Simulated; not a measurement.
# NaNiO2: parallel and opposed starts, part 2 of 3

A self-consistent run ends on one state, which hangs on the start. Several orders of NaNiO2 are therefore started and their energies compared.

Plane-wave spin-polarised DFT; first run at r²SCAN with U = 2.4 eV on Ni d; each input names its own settings.

So far, largest site moment (μB): step 2 (order 1, typed as ferro ++) 1.02.

## (3) Order 2, typed as antiferro q=(1/2,1/2,0) +−+−

Level of this step: r²SCAN with U = 2.4 eV on Ni d; plane-wave spin-polarised DFT, collinear, default PAW files, self-consistent single point.

Wavevectors q are in fractions of the reciprocal vectors of the first cell as typed.

Now an order with opposed moments, at the same cutoff and smearing.

The shells start from the occupation matrices of the lowest run so far, in the hope that the orders share one orbital state.

The cell is doubled to 16 atoms to hold this order.

input.yaml reads:

```yaml
crystal:
  lattice:
    - [5.7110090416, 0.0, 0.0]
    - [2.8555045208, 10.654253009, 0.0]
    - [-1.4211665971, 0.0, 2.6973681556]
  atoms:
    - { symbol: Na, position: [0.2209255, 0.25, 0.3671995] }
    - { symbol: Na, position: [0.7209255, 0.25, 0.3671995] }
    - { symbol: Na, position: [0.7790745, 0.75, 0.6328005] }
    - { symbol: Na, position: [0.2790745, 0.75, 0.6328005] }
    - { symbol: Ni, position: [0.75, 0.5, 0.0], spin: 2.0 }
    - { symbol: Ni, position: [0.25, 0.5, 0.0], spin: -2.0 }
    - { symbol: Ni, position: [0.0, 0.0, 0.0], spin: 2.0 }
    - { symbol: Ni, position: [0.5, 0.0, 0.0], spin: -2.0 }
    - { symbol: O, position: [0.98006275, 0.4019715, 0.721958] }
    - { symbol: O, position: [0.48006275, 0.4019715, 0.721958] }
    - { symbol: O, position: [0.01993725, 0.5980285, 0.278042] }
    - { symbol: O, position: [0.51993725, 0.5980285, 0.278042] }
    - { symbol: O, position: [0.86796575, 0.9019715, 0.278042] }
    - { symbol: O, position: [0.36796575, 0.9019715, 0.278042] }
    - { symbol: O, position: [0.13203425, 0.0980285, 0.721958] }
    - { symbol: O, position: [0.63203425, 0.0980285, 0.721958] }
magnetization:
  spin_polarized: true
kpoints:
  mp_grid: { grid: [6, 6, 10] }
hamiltonian:
  xc: r2scan
  hubbard:
    occupation_matrices:
      a2_more:
        matrix:
          - [0.9965, -0.0002, -0.0022, 0.0014, 0.0003]
          - [-0.0002, 0.8878, -0.0005, 0.0001, 0.1639]
          - [-0.0022, -0.0005, 0.993, 0.003, 0.0007]
          - [0.0014, 0.0001, 0.003, 0.9962, -0.0002]
          - [0.0003, 0.1639, 0.0007, -0.0002, 0.7537]
      a2_less:
        matrix:
          - [0.7378, 0.0013, -0.3434, 0.1175, 0.0007]
          - [0.0013, 0.7968, 0.0017, -0.0009, 0.2906]
          - [-0.3434, 0.0017, 0.5426, 0.1559, 0.0008]
          - [0.1175, -0.0009, 0.1559, 0.9437, 0.0002]
          - [0.0007, 0.2906, 0.0008, 0.0002, 0.5759]
      a3_more:
        matrix:
          - [0.9965, -0.0002, 0.0022, 0.0014, -0.0003]
          - [-0.0002, 0.8878, 0.0005, 0.0001, -0.1639]
          - [0.0022, 0.0005, 0.993, -0.003, 0.0007]
          - [0.0014, 0.0001, -0.003, 0.9962, 0.0002]
          - [-0.0003, -0.1639, 0.0007, 0.0002, 0.7537]
      a3_less:
        matrix:
          - [0.7378, 0.0013, 0.3434, 0.1175, -0.0007]
          - [0.0013, 0.7968, -0.0017, -0.0009, -0.2906]
          - [0.3434, -0.0017, 0.5426, -0.1559, 0.0008]
          - [0.1175, -0.0009, -0.1559, 0.9437, -0.0002]
          - [-0.0007, -0.2906, 0.0008, -0.0002, 0.5759]
    sites:
      - { site: 4, l: d, u_eff: 2.4, starting_ns: [{ spin: up, occupation_matrix: a2_more }, { spin: down, occupation_matrix: a2_less }] }
      - { site: 5, l: d, u_eff: 2.4, starting_ns: [{ spin: up, occupation_matrix: a2_less }, { spin: down, occupation_matrix: a2_more }] }
      - { site: 6, l: d, u_eff: 2.4, starting_ns: [{ spin: up, occupation_matrix: a3_more }, { spin: down, occupation_matrix: a3_less }] }
      - { site: 7, l: d, u_eff: 2.4, starting_ns: [{ spin: up, occupation_matrix: a3_less }, { spin: down, occupation_matrix: a3_more }] }
    projectors: ortho-atomic
scf:
  occupations: { method: fermi_dirac, width: 0.1 }
  lower_state_search: "off"
checkpoint:
  write: ground.run
  compress: false
  write_wavefunctions: false
  write_every: 100000
output:
  write_density: true
  write_potential: true
  elf: true
  volumetric_format: npy
```

The run is started by

```console
$ dft run input.yaml --threads 4 --pin off --max-ram 8192MiB --backend cpu --events-out ev --progress --plain --runs-dir out
```

Numbers of over 12 decimals in the logs are rounded to 6 here.

Log:

```text
Engine: dft, aarch64-unknown-linux-gnu
Pseudopotentials: kind: paw
Pseudopotential: Na, paw, valence charge 9, recommended cutoff 500 eV (meta_gga), Na.paw
Pseudopotential: Ni, paw, valence charge 18, recommended cutoff 500 eV (meta_gga), Ni.paw
Pseudopotential: O, paw, valence charge 6, recommended cutoff 500 eV (meta_gga), O.paw
Functional definition: r2SCAN
  parameter k0 = 0.174
  parameter k1 = 0.065
  parameter a1 = 4.9479
  exchange = r2scan_x(k0 = k0, k1 = k1, a1 = a1)
  correlation = r2scan_c
Crystal: 16 atoms, lattice volume = 164.126 Å³
Basis set: ecut = 500 eV, 4163 PW (Γ), exchange–correlation on 180×324×96 points (64 copies of the dense FFT grid, shifted against one another)
Bands: 99, of which v1, the nominal top of the filled ones, is band 78 counted from 1 (77 counted from 0)
Symmetry: 2 space group operations
Space group: Cm (ITA 8), of the structure as read, at distance tolerance 5.5e-5 Å
Magnetic group: BNS 8.36 (UNI 43), of the structure as read, at distance tolerance 5.5e-5 Å
k-points: 110 of 360 (time reversal used)
Non-local potential: Na, projectors of the file, l = 0: 3, l = 1: 2, l = 2: 1
Non-local potential: Ni, projectors of the file, l = 0: 3, l = 1: 2, l = 2: 3, l = 3: 1
Non-local potential: O, projectors of the file, l = 0: 2, l = 1: 2, l = 2: 1
PAW form: soft (Blöchl's): semilocal exchange-correlation on the pseudo side does not see the compensation charge
PAW frozen core: Na, regenerated for the run's functional (the file was generated under x = pbe(κ = 0.804, μ = 0.219515), c = pbe(β = 0.066725))
PAW frozen core: Ni, regenerated for the run's functional (the file was generated under x = pbe(κ = 0.804, μ = 0.219515), c = pbe(β = 0.066725))
PAW frozen core: O, regenerated for the run's functional (the file was generated under x = pbe(κ = 0.804, μ = 0.219515), c = pbe(β = 0.066725))
PAW one-centre angular grid: Na, 302 points (default); XC on 339 of its mesh's 2595 points in the sphere
PAW one-centre angular grid: Ni, 590 points (default); XC on 160 Gauss nodes
PAW one-centre angular grid: O, 302 points (default); XC on 160 Gauss nodes
Initial density: superposition of atomic densities (chi_scale 0.1, normalization cell, long waves kept (reshape's long-wave potential 0.13 eV rms))
Starting moments: Σ|m| = 8 μB on 4 of 16 sites
Starting magnetic order: antiferromagnet; a translation exchanges its spin sublattices: spin-degenerate at every k-point
Initial wavefunctions: pseudopotential atomic-orbital guess
Functional: x = r2scan, c = r2scan; τ floored in thin density (d = 2e-4 eV/Å³)
the translation (0.5, 0, 0) carries every atom to within crystal.symmetry.tolerance of an atom of its element with the starting moment reversed, but both spin channels are solved: the dense FFT box has an odd point count along it
[...]
SCF iter   7: F=-33882.161759 eV  HF=-33882.042201 eV  |F-HF|=1.20e-1  |Δ(HF+E_count)|=   1.22e-1  Δρ=1.44e-3 (↑1.44e-3 ↓1.44e-3)  dr2=4.72e-3  dr2_τ=6.43e-5  dr2_m=6.48e-4  M=-0.000 μB ∫|m|=5.261 μB  β_m=0.30  ethr=8.94e-6  ⟨swp⟩=2.0  Hψ=39592  notcnv=0  defer=2274
Mixer restart at iter 7: flushing history
spin-set hold released at iteration 7 (site moments contracting): the magnetisation degrees of freedom join the quasi-Newton model from the next iteration; the mixer history was flushed
SCF iter   8: F=-33882.167978 eV  HF=-33882.104649 eV  |F-HF|=6.33e-2  |Δ(HF+E_count)|=   6.24e-2  Δρ=7.92e-4 (↑7.90e-4 ↓7.92e-4)  dr2=8.60e-4  dr2_τ=3.11e-5  dr2_m=4.37e-4  M=0.000 μB ∫|m|=5.261 μB  β_m=0.30  ethr=3.02e-6  ⟨swp⟩=2.0  Hψ=38773  notcnv=0  defer=2274  κ⁻¹=1.0e0(r=1)
SCF iter   9: F=-33882.170602 eV  HF=-33882.140043 eV  |F-HF|=3.06e-2  |Δ(HF+E_count)|=   3.54e-2  Δρ=7.59e-4 (↑7.59e-4 ↓7.58e-4)  dr2=7.76e-4  dr2_τ=1.30e-5  dr2_m=3.79e-4  M=-0.000 μB ∫|m|=5.261 μB  β_m=0.30  ethr=5.51e-7  ⟨swp⟩=2.0  Hψ=37806  notcnv=0  defer=2274  κ⁻¹=3.3e-2(r=2)
SCF iter  10: F=-33882.173506 eV  HF=-33882.173135 eV  |F-HF|=3.71e-4  |Δ(HF+E_count)|=   3.31e-2  Δρ=4.97e-4 (↑4.97e-4 ↓4.97e-4)  dr2=1.33e-4  dr2_τ=5.58e-6  dr2_m=2.74e-4  M=-0.000 μB ∫|m|=5.263 μB  β_m=0.30  ethr=4.97e-7  ⟨swp⟩=3.0  Hψ=40364  notcnv=0  defer=2274  κ⁻¹=6.7e-3(r=3)
SCF iter  11: F=-33882.173621 eV  HF=-33882.171945 eV  |F-HF|=1.68e-3  |Δ(HF+E_count)|=   1.19e-3  Δρ=2.78e-4 (↑2.78e-4 ↓2.78e-4)  dr2=3.94e-5  dr2_τ=1.70e-6  dr2_m=9.19e-5  M=0.000 μB ∫|m|=5.263 μB  β_m=0.30  ethr=8.51e-8  ⟨swp⟩=3.0  Hψ=39683  notcnv=0  defer=2268  κ⁻¹=3.2e-3(r=4)
SCF iter  12: F=-33882.173726 eV  HF=-33882.173681 eV  |F-HF|=4.47e-5  |Δ(HF+E_count)|=   1.74e-3  Δρ=1.45e-4 (↑1.45e-4 ↓1.45e-4)  dr2=1.37e-5  dr2_τ=3.95e-7  dr2_m=2.59e-5  M=0.000 μB ∫|m|=5.263 μB  β_m=0.30  ethr=2.53e-8  ⟨swp⟩=3.0  Hψ=37869  notcnv=0  defer=2268  κ⁻¹=2.7e-4(r=5)
SCF iter  13: F=-33882.173812 eV  HF=-33882.173786 eV  |F-HF|=2.55e-5  |Δ(HF+E_count)|=   1.05e-4  Δρ=8.28e-5 (↑8.27e-5 ↓8.28e-5)  dr2=2.89e-6  dr2_τ=1.34e-7  dr2_m=7.85e-6  M=0.000 μB ∫|m|=5.262 μB  β_m=0.30  ethr=8.77e-9  ⟨swp⟩=2.0  Hψ=36985  notcnv=0  defer=2268  κ⁻¹=2.0e-5(r=6)
SCF iter  14: F=-33882.173843 eV  HF=-33882.173836 eV  |F-HF|=7.16e-6  |Δ(HF+E_count)|=   4.97e-5  Δρ=5.74e-5 (↑5.74e-5 ↓5.72e-5)  dr2=4.16e-6  dr2_τ=6.62e-8  dr2_m=3.13e-6  M=-0.000 μB ∫|m|=5.261 μB  β_m=0.30  ethr=1.85e-9  ⟨swp⟩=2.9  Hψ=37646  notcnv=0  defer=2268  κ⁻¹=1.3e-5(r=7)
SCF iter  15: F=-33882.173865 eV  HF=-33882.173860 eV  |F-HF|=5.31e-6  |Δ(HF+E_count)|=   2.38e-5  Δρ=3.42e-5 (↑3.41e-5 ↓3.42e-5)  dr2=2.12e-6  dr2_τ=2.41e-8  dr2_m=7.81e-7  M=0.000 μB ∫|m|=5.261 μB  β_m=0.30  ethr=1.85e-9  ⟨swp⟩=2.0  Hψ=37144  notcnv=0  defer=2268  κ⁻¹=1.1e-5(r=8)
SCF iter  16: F=-33882.173872 eV  HF=-33882.173869 eV  |F-HF|=2.80e-6  |Δ(HF+E_count)|=   9.60e-6  Δρ=2.12e-5 (↑2.11e-5 ↓2.12e-5)  dr2=3.21e-7  dr2_τ=9.24e-9  dr2_m=3.13e-7  M=-0.000 μB ∫|m|=5.260 μB  β_m=0.30  ethr=1.36e-9  ⟨swp⟩=2.0  Hψ=36768  notcnv=0  defer=2268  κ⁻¹=6.6e-5(r=8)
SCF iter  17: F=-33882.173875 eV  HF=-33882.173874 eV  |F-HF|=1.13e-6  |Δ(HF+E_count)|=   4.31e-6  Δρ=1.82e-5 (↑1.82e-5 ↓1.80e-5)  dr2=6.49e-7  dr2_τ=5.35e-9  dr2_m=2.01e-7  M=0.000 μB ∫|m|=5.260 μB  β_m=0.30  ethr=6.41e-11  ⟨swp⟩=11.6  Hψ=94697  notcnv=0  κ⁻¹=3.3e-5(r=8)
Error: SIGTERM received: cancelled by the caller after 17 completed SCF iterations
```

The job ended after 6.4 min (4 threads of Arm Neoverse V1, shared host; peak memory 3.8 GiB).

Residual by cycle:

cycle, log10 residual and a bar from the least value:
```
        1        1.9 ##############################
        2        0.9 ###########################
        4       -0.5 #####################
        5       -0.4 ######################
        7       -2.3 ###############
        8       -3.1 ############
       10       -3.9 #########
       11       -4.4 #######
       13       -5.5 ###
       14       -5.4 ####
       16       -6.5 
       17       -6.2 #
```

The run was cut off at its time limit.

After 17 cycles the residual stands at 6.5e-7.

The program's message: “Error: SIGTERM received: cancelled by the caller after 17 completed SCF iterations”

## (4) Order 3, typed as antiferro q=(0,0,1/2) +−−+

The density is converged from the given moments; the state reached depends on that start.

The shells start from the occupation matrices of the lowest run so far, in the hope that the orders share one orbital state.

The cell is doubled to 16 atoms to hold this order.

input.yaml reads:

```yaml
crystal:
  lattice:
    - [2.8555045208, 0.0, 0.0]
    - [0.0, 10.654253009, 0.0]
    - [-2.8423331942, 0.0, 5.3947363112]
  atoms:
    - { symbol: Na, position: [0.691851, 0.25, 0.18359975] }
    - { symbol: Na, position: [0.691851, 0.25, 0.68359975] }
    - { symbol: Na, position: [0.308149, 0.75, 0.31640025] }
    - { symbol: Na, position: [0.308149, 0.75, 0.81640025] }
    - { symbol: Ni, position: [0.0, 0.5, 0.0], spin: 2.0 }
    - { symbol: Ni, position: [0.0, 0.5, 0.5], spin: -2.0 }
    - { symbol: Ni, position: [0.0, 0.0, 0.0], spin: -2.0 }
    - { symbol: Ni, position: [0.0, 0.0, 0.5], spin: 2.0 }
    - { symbol: O, position: [0.362097, 0.4019715, 0.360979] }
    - { symbol: O, position: [0.362097, 0.4019715, 0.860979] }
    - { symbol: O, position: [0.637903, 0.5980285, 0.139021] }
    - { symbol: O, position: [0.637903, 0.5980285, 0.639021] }
    - { symbol: O, position: [0.637903, 0.9019715, 0.139021] }
    - { symbol: O, position: [0.637903, 0.9019715, 0.639021] }
    - { symbol: O, position: [0.362097, 0.0980285, 0.360979] }
    - { symbol: O, position: [0.362097, 0.0980285, 0.860979] }
magnetization:
  spin_polarized: true
kpoints:
  mp_grid: { grid: [10, 4, 5] }
hamiltonian:
  xc: r2scan
  hubbard:
    occupation_matrices:
      a2_more:
        matrix:
          - [0.9965, -0.0002, -0.0022, 0.0014, 0.0003]
          - [-0.0002, 0.8878, -0.0005, 0.0001, 0.1639]
          - [-0.0022, -0.0005, 0.993, 0.003, 0.0007]
          - [0.0014, 0.0001, 0.003, 0.9962, -0.0002]
          - [0.0003, 0.1639, 0.0007, -0.0002, 0.7537]
      a2_less:
        matrix:
          - [0.7378, 0.0013, -0.3434, 0.1175, 0.0007]
          - [0.0013, 0.7968, 0.0017, -0.0009, 0.2906]
          - [-0.3434, 0.0017, 0.5426, 0.1559, 0.0008]
          - [0.1175, -0.0009, 0.1559, 0.9437, 0.0002]
          - [0.0007, 0.2906, 0.0008, 0.0002, 0.5759]
      a3_more:
        matrix:
          - [0.9965, -0.0002, 0.0022, 0.0014, -0.0003]
          - [-0.0002, 0.8878, 0.0005, 0.0001, -0.1639]
          - [0.0022, 0.0005, 0.993, -0.003, 0.0007]
          - [0.0014, 0.0001, -0.003, 0.9962, 0.0002]
          - [-0.0003, -0.1639, 0.0007, 0.0002, 0.7537]
      a3_less:
        matrix:
          - [0.7378, 0.0013, 0.3434, 0.1175, -0.0007]
          - [0.0013, 0.7968, -0.0017, -0.0009, -0.2906]
          - [0.3434, -0.0017, 0.5426, -0.1559, 0.0008]
          - [0.1175, -0.0009, -0.1559, 0.9437, -0.0002]
          - [-0.0007, -0.2906, 0.0008, -0.0002, 0.5759]
    sites:
      - { site: 4, l: d, u_eff: 2.4, starting_ns: [{ spin: up, occupation_matrix: a2_more }, { spin: down, occupation_matrix: a2_less }] }
      - { site: 5, l: d, u_eff: 2.4, starting_ns: [{ spin: up, occupation_matrix: a2_less }, { spin: down, occupation_matrix: a2_more }] }
      - { site: 6, l: d, u_eff: 2.4, starting_ns: [{ spin: up, occupation_matrix: a3_less }, { spin: down, occupation_matrix: a3_more }] }
      - { site: 7, l: d, u_eff: 2.4, starting_ns: [{ spin: up, occupation_matrix: a3_more }, { spin: down, occupation_matrix: a3_less }] }
    projectors: ortho-atomic
scf:
  occupations: { method: fermi_dirac, width: 0.1 }
  lower_state_search: "off"
checkpoint:
  write: ground.run
  compress: false
  write_wavefunctions: false
  write_every: 100000
```

Log:

```text
[...]
Crystal: 16 atoms, lattice volume = 164.126 Å³
Basis set: ecut = 500 eV, 4143 PW (Γ), exchange–correlation on 96×320×180 points (64 copies of the dense FFT grid, shifted against one another)
Bands: 99, of which v1, the nominal top of the filled ones, is band 78 counted from 1 (77 counted from 0)
Symmetry: 4 space group operations
[...]
k-points: 78 of 200
[...]
--- Specified on-site occupations, and those of the state reported ---
  electrons in the specified blocks: 32.8960 specified, 32.8944 found
  site 6 (l=d) ↑: largest change of an orbital's occupation 0.0232; electrons 3.5968 specified, 3.5892 found; spectral distance 0.0086
[...]
site 7 (l=d) ↓: largest change of an orbital's occupation 0.0232; electrons 3.5968 specified, 3.5892 found; spectral distance 0.0086
[...]
Occupation matrices written to <dir>
[key lines of the parts left out:]
SCF converged after 21 iterations
Magnetization: 0.0000 μB (78.0000 up, 78.0000 down)
Free energy (F): -33882.211729 eV
Fermi energy:    8.660264 eV
```

Run time: 3.2 min. Hardware: 4 threads; peak memory 3 GiB; 12 min of CPU time.

Site moment by atom:

```
atom  site moment (μB)
 Na1              0.00
 Na2              0.00
 Na3              0.00
 Na4              0.00
 Ni5              1.04
 Ni6             -1.04
 Ni7             -1.04
 Ni8              1.04
  O9              0.18
 O10             -0.18
 O11             -0.18
 O12              0.18
 O13              0.18
 O14             -0.18
 O15             -0.18
 O16              0.18
```

The run ends antiferromagnetic, with moments up to 1.04 μB, 1.42 meV an atom below the first run in free energy.

## (5) Run 4 (antiferro +−)

The shells start from the occupation matrices of the lowest run so far, in the hope that the orders share one orbital state.

input.yaml reads:

```yaml
crystal:
  lattice:
    - [2.8555045208, 0.0, 0.0]
    - [0.0, 10.654253009, 0.0]
    - [-1.4211665971, 0.0, 2.6973681556]
  atoms:
    - { symbol: Na, position: [0.691851, 0.25, 0.3671995] }
    - { symbol: Na, position: [0.308149, 0.75, 0.6328005] }
    - { symbol: Ni, position: [0.0, 0.5, 0.0], spin: 2.0 }
    - { symbol: Ni, position: [0.0, 0.0, 0.0], spin: -2.0 }
    - { symbol: O, position: [0.362097, 0.4019715, 0.721958] }
    - { symbol: O, position: [0.637903, 0.5980285, 0.278042] }
    - { symbol: O, position: [0.637903, 0.9019715, 0.278042] }
    - { symbol: O, position: [0.362097, 0.0980285, 0.721958] }
magnetization:
  spin_polarized: true
kpoints:
  mp_grid: { grid: [10, 4, 10] }
hamiltonian:
  xc: r2scan
  hubbard:
    occupation_matrices:
      a2_more:
        matrix:
          - [0.9972, -0.0001, -0.0016, 0.001, 0.0001]
          - [-0.0001, 0.8742, -0.0006, 0.0002, 0.1674]
          - [-0.0016, -0.0006, 0.9947, 0.0021, 0.0007]
          - [0.001, 0.0002, 0.0021, 0.9966, -0.0002]
          - [0.0001, 0.1674, 0.0007, -0.0002, 0.7709]
      a2_less:
        matrix:
          - [0.7279, 0.0013, -0.3461, 0.1163, 0.001]
          - [0.0013, 0.8112, 0.002, -0.001, 0.2873]
          - [-0.3461, 0.002, 0.5511, 0.1507, 0.0008]
          - [0.1163, -0.001, 0.1507, 0.946, 0.0003]
          - [0.001, 0.2873, 0.0008, 0.0003, 0.553]
      a3_more:
        matrix:
          - [0.9972, -0.0001, 0.0016, 0.001, -0.0001]
          - [-0.0001, 0.8742, 0.0006, 0.0002, -0.1674]
          - [0.0016, 0.0006, 0.9947, -0.0021, 0.0007]
          - [0.001, 0.0002, -0.0021, 0.9966, 0.0002]
          - [-0.0001, -0.1674, 0.0007, 0.0002, 0.7709]
      a3_less:
        matrix:
          - [0.7279, 0.0013, 0.3461, 0.1163, -0.001]
          - [0.0013, 0.8112, -0.002, -0.001, -0.2873]
          - [0.3461, -0.002, 0.5511, -0.1507, 0.0008]
          - [0.1163, -0.001, -0.1507, 0.946, -0.0003]
          - [-0.001, -0.2873, 0.0008, -0.0003, 0.553]
    sites:
      - { site: 2, l: d, u_eff: 2.4, starting_ns: [{ spin: up, occupation_matrix: a2_more }, { spin: down, occupation_matrix: a2_less }] }
      - { site: 3, l: d, u_eff: 2.4, starting_ns: [{ spin: up, occupation_matrix: a3_less }, { spin: down, occupation_matrix: a3_more }] }
    projectors: ortho-atomic
scf:
  occupations: { method: fermi_dirac, width: 0.1 }
  lower_state_search: "off"
checkpoint:
  write: ground.run
  compress: false
  write_wavefunctions: false
  write_every: 100000
```

Log:

```text
[...]
Crystal: 8 atoms, lattice volume = 82.063 Å³
Basis set: ecut = 500 eV, 2091 PW (Γ), exchange–correlation on 96×320×96 points (64 copies of the dense FFT grid, shifted against one another)
Bands: 50, of which v1, the nominal top of the filled ones, is band 39 counted from 1 (38 counted from 0)
Symmetry: 2 space group operations
[...]
k-points: 204 of 400
[...]
Free energy (F): -16941.093473 eV
[...]
Internal energy: -16941.083734 eV  (E = F + TS)
E sigma→0 (E₀):  -16941.088604 eV
Entropy (-TS):   -0.009739 eV (-1.217 meV/atom)
Fermi energy:    8.681747 eV
[...]
--- Specified on-site occupations, and those of the state reported ---
  electrons in the specified blocks: 16.4456 specified, 16.4494 found
[...]
Occupation matrices written to <dir>
[key lines of the parts left out:]
SCF converged after 20 iterations
Magnetization: -0.0000 μB (39.0000 up, 39.0000 down)
```

Wall time 1.8 min (4 threads); peak memory 2 GiB; 7.2 min of CPU time.

The run ends antiferromagnetic, with moments up to 1.02 μB, 0.130 meV an atom above the first run in free energy.

[end of part 2 of 3]

[Logs and program files are shortened in this print: banners, set-up blocks, solver, clock and traceback lines can be left out without a mark of their own.]

[Logs are printed without paths, hosts, clocks, repeated set-up lines and the standing remarks that a program may print on its own settings, such as how far it seeks lower states.]

[Hosts, paths, dates, database ids (printed as entryN), source tags and the programs' standing remarks are cut or masked in the printed files.]

[Where a cell is said to come from a database of computed structures, the database is the Materials Project.]
